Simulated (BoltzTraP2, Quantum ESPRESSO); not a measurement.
# CuI (Marshite): band edges, effective masses and transport, part 5 of 5

Aim: where do the bands of CuI (Marshite) have their extrema, how heavy are electrons and holes, and what Seebeck coefficient follows?

Quantum ESPRESSO 7.5; DFT LDA, scalar-relativistic, plane waves, PseudoDojo norm-conserving pseudopotentials.

So far, gap on the ground-state mesh (eV): step 2 (a first look on a coarse mesh) 0.911; step 3 (ground state) 0.913. Also hole density-of-states mass at 300 K (m_e): step 6 (Boltzmann transport at constant relaxation time) 2.14.

The database entry behind the starting cell differs from later determinations by our own check (about 0.15 % long (mineral sample)), so it need not match the best structure at ambient conditions.

In doubt: a PseudoDojo file used here is known to give poor structures and forces, which bears on pressures, cells, forces and phonons.

### Step 7. BoltzTraP2

A public code on the same bands checks the own sums.

This step: DFT LDA, scalar-relativistic, plane waves, PseudoDojo norm-conserving pseudopotentials; rigid bands, constant relaxation time (BoltzTraP2 26.3.1).

Command:

```
> btp2 -vv -n 8 interpolate -m 5 -e -0.1 -E 0.1 x.save
> btp2 -vv -n 8 integrate interpolation.bt2 250:800:250
```

Numbers of over 12 decimals in the logs are rounded to 6 here.

Log:

```text
[... loader messages cut ...]
INFO    │ successfully loaded a Quantum ESPRESSO calculation
INFO    │ Fermi energy: 0.237480
INFO    │ Number of independent second-order linear response tensors: 1
INFO    │ Nvalence (before BANDANA) = 26
INFO    │ BANDANA output
INFO    │ 8 0.163263 0.169014 True
INFO    │ 9 0.166072 0.171194 True
INFO    │ 10 0.170635 0.237480 True
INFO    │ 11 0.177421 0.237480 True
INFO    │ 12 0.181482 0.237480 True
INFO    │ 13 0.271018 0.397026 True
INFO    │ Nvalence (after BANDANA chops off low and high lying bands) = 10.0
INFO    │ there are 195 irreducible k points in the input
INFO    │ 975 irreducible k points have been requested
INFO    │ 48 unique rotations
INFO    │ 46800 total k points in the sphere
INFO    │ 1174 irreducible k points have been generated
INFO    │ the interpolation took 0.293 s
INFO    │ about to save the results to <dir>
INFO    │ saving the results took 0.0606 s
INFO    │ successfully loaded a BT2 calculation
INFO    │ Fermi energy: 0.237480
INFO    │ sucessfully loaded interpolation.bt2
INFO    │ rebuilding the bands took 0.375 s
INFO    │ computing the DOS took 0.292 s
INFO    │ smoothing the DOS took 0.000544 s
INFO    │ Temperatures: [250. 500. 750.]
INFO    │ Fermi level from DFT: 0.237480
INFO    │ Refined Fermi level: 0.254102
INFO    │ Intrinsic chemical potential for each T: [0.25410195 0.25410195 0.25410195]
INFO    │ Chemical potentials: [0.18509565 0.1854911  0.18588655 0.186282   0.18667746 0.18707291
INFO    │  ...
INFO    │ computing the FD moments took 0.115 s
INFO    │ trace output file: interpolation.trace
INFO    │ conductivity/seebeck output file: interpolation.condtens
INFO    │ Hall coefficient output file: interpolation.halltens
INFO    │ JSON output file: interpolation.btj
```

Run time: 3.8 s. Hardware: 8 threads of Arm Neoverse V2, shared host; peak memory 0.41 GiB.

Resolved: 1.6 or more steps of the interpolation mesh to the thermal or Fermi wavevector, and some 400 points in the thermal shell; interpolated between the rows of .condtens and .halltens to the stated doping; x, y and z agree. Transport, by row:

```
T (K)  doping (cm^-3, + holes)  mu - E_VBM (eV)  S x (uV/K)  sigma/tau x (1/(Ω m s))  kappa_e/tau x (W/(m K s))  R_H xyz, B along z (cm³/C)  resolved by the mesh
  250                 -1.00e21            2.041       -21.3                  5.82e19                    3.82e14                    -0.00478                   yes
  250                 -3.00e20            1.632       -29.8                  2.69e19                    1.40e14                     -0.0184                    no
  250                 -1.00e20            1.338       -23.4                  1.04e19                    7.63e13                     -0.0689                    no
  250                 -3.00e19            1.134       -35.8                  4.72e18                    2.47e13                        -0.2                    no
  250                 -1.00e19            1.023         -65                  1.92e18                    8.03e12                      -0.568                    no
  250                 -1.00e18           0.9216      -219.7                  2.06e17                    9.01e11                       -5.87                    no
  250                  1.00e18           0.0875       581.6                  3.43e16                    1.60e11                        6.72                   yes
  250                  1.00e19           0.0368       384.4                  3.44e17                    1.60e12                       0.671                   yes
  250                  3.00e19           0.0107       292.1                  1.04e18                    4.83e12                       0.222                   yes
  250                  1.00e20          -0.0231         195                  3.51e18                    1.64e13                      0.0639                    no
  250                  3.00e20           -0.067       113.7                  1.06e19                    5.21e13                      0.0197                    no
  250                  1.00e21          -0.1552        56.3                  3.24e19                    1.85e14                     0.00538                   yes
  500                 -1.00e21            2.023       -46.8                  5.88e19                    8.33e14                    -0.00473                   yes
  500                 -3.00e20            1.625       -27.5                  2.52e19                    3.01e14                     -0.0198                   yes
  500                 -1.00e20            1.331       -43.6                  1.12e19                    1.39e14                     -0.0633                    no
  500                 -3.00e19            1.123       -79.6                  4.37e18                    4.83e13                       -0.21                    no
  500                 -1.00e19            1.008      -131.3                  1.66e18                    1.69e13                       -0.63                    no
  500                 -1.00e18           0.8708        -309                  1.82e17                    1.61e12                       -6.19                    no
  500                  1.00e18           0.2235       665.7                  3.40e16                    2.96e11                        6.05                   yes
  500                  1.00e19           0.1236       467.6                  3.40e17                    2.98e12                       0.604                   yes
  500                  3.00e19           0.0747       373.6                  1.02e18                    8.97e12                         0.2                   yes
  500                  1.00e20           0.0174       272.1                  3.39e18                    3.04e13                      0.0593                   yes
  500                  3.00e20          -0.0449       183.8                  1.00e19                    9.45e13                      0.0192                   yes
  500                  1.00e21          -0.1449         103                  3.16e19                    3.31e14                     0.00543                   yes
  750                 -1.00e21            2.001       -64.7                  5.93e19                    1.31e15                     -0.0048                   yes
  750                 -3.00e20            1.616       -39.9                  2.49e19                    4.59e14                       -0.02                   yes
  750                 -1.00e20             1.32       -63.6                  1.12e19                    1.95e14                     -0.0629                   yes
  750                 -3.00e19            1.107      -113.3                  4.19e18                    6.62e13                      -0.212                    no
  750                 -1.00e19           0.9803      -180.4                  1.55e18                    2.29e13                      -0.638                    no
  750                 -1.00e18           0.8024      -363.8                  1.66e17                    2.35e12                       -6.31                    no
  750                  1.00e18           0.3774       704.3                  3.29e16                    9.27e11                        5.42                   yes
  750                  1.00e19           0.2281       518.6                  3.26e17                    4.35e12                       0.575                   yes
  750                  3.00e19           0.1559       424.4                  9.76e17                    1.29e13                       0.191                   yes
  750                  1.00e20           0.0738       322.1                  3.24e18                    4.34e13                       0.057                   yes
  750                  3.00e20          -0.0092       231.7                  9.59e18                    1.32e14                      0.0187                   yes
  750                  1.00e21          -0.1264       142.4                  3.05e19                    4.55e14                     0.00537                   yes
```

### Step 8. Results

```yaml
gap: 0.913 eV, direct
valence_band_maximum: Γ
conduction_band_minimum: Γ
electron_masses_m: 0.128, 0.128, 0.128
hole_masses_along_100_from_the_top_branch_down_m: 0.724, 0.724, 0.177
hole_masses_along_111_from_the_top_branch_down_m: 1.5, 1.5, 0.141
seebeck_coefficient_at_300_k_n_type_1e19_cm_minus3_x_y_z: -88, -88, -88 µV/K
seebeck_coefficient_at_300_k_p_type_1e19_cm_minus3_x_y_z: 406, 406, 406 µV/K
```

In words: CuI (Marshite) has a direct gap of 0.91 eV at this level, from Γ to Γ, with conductivity masses of 0.13 mₑ (from the curvature) for electrons and 0.82 mₑ (thermal average) for holes. The conduction valley is nearly isotropic. The valence top is 3-fold degenerate, so holes have several branches whose masses depend on direction. Spin–orbit coupling, left out here, would split a branch off, which lowers the hole density of states and the p-type Seebeck coefficient. At 1e20 cm⁻³ and 300 K the power factor over τ is larger for holes, by a factor of 21; equal relaxation times are assumed, which favours heavy bands. At low doping and high temperature, carriers excited across this gap cut the Seebeck coefficient and raise the Lorenz number. In a two-band k·p picture mₑ/m* = 1 + E_P/E_g, which gives a Kane energy of 6 eV: the mass scales with the gap, so a level that opens the gap makes the electrons heavier. Between 1e17 and 1e18 cm⁻³ the Seebeck coefficient of holes falls by 198 µV/K, the (k/e) ln 10 = 198 µV/K a decade of a non-degenerate gas. Semilocal functionals usually give gaps that are too small, and light masses that are too light along with them. Spin–orbit coupling is left out, which can shift and split bands of the heavier elements.

[Launcher and loader lines and one remark on files are left out of these logs.]

[Logs are printed without paths, hosts, clocks, repeated set-up lines and the standing remarks that a program may print on its own settings, such as how far it seeks lower states.]

[Hosts, paths, dates, database ids (printed as entryN), source tags and the programs' standing remarks are cut or masked in the printed files.]
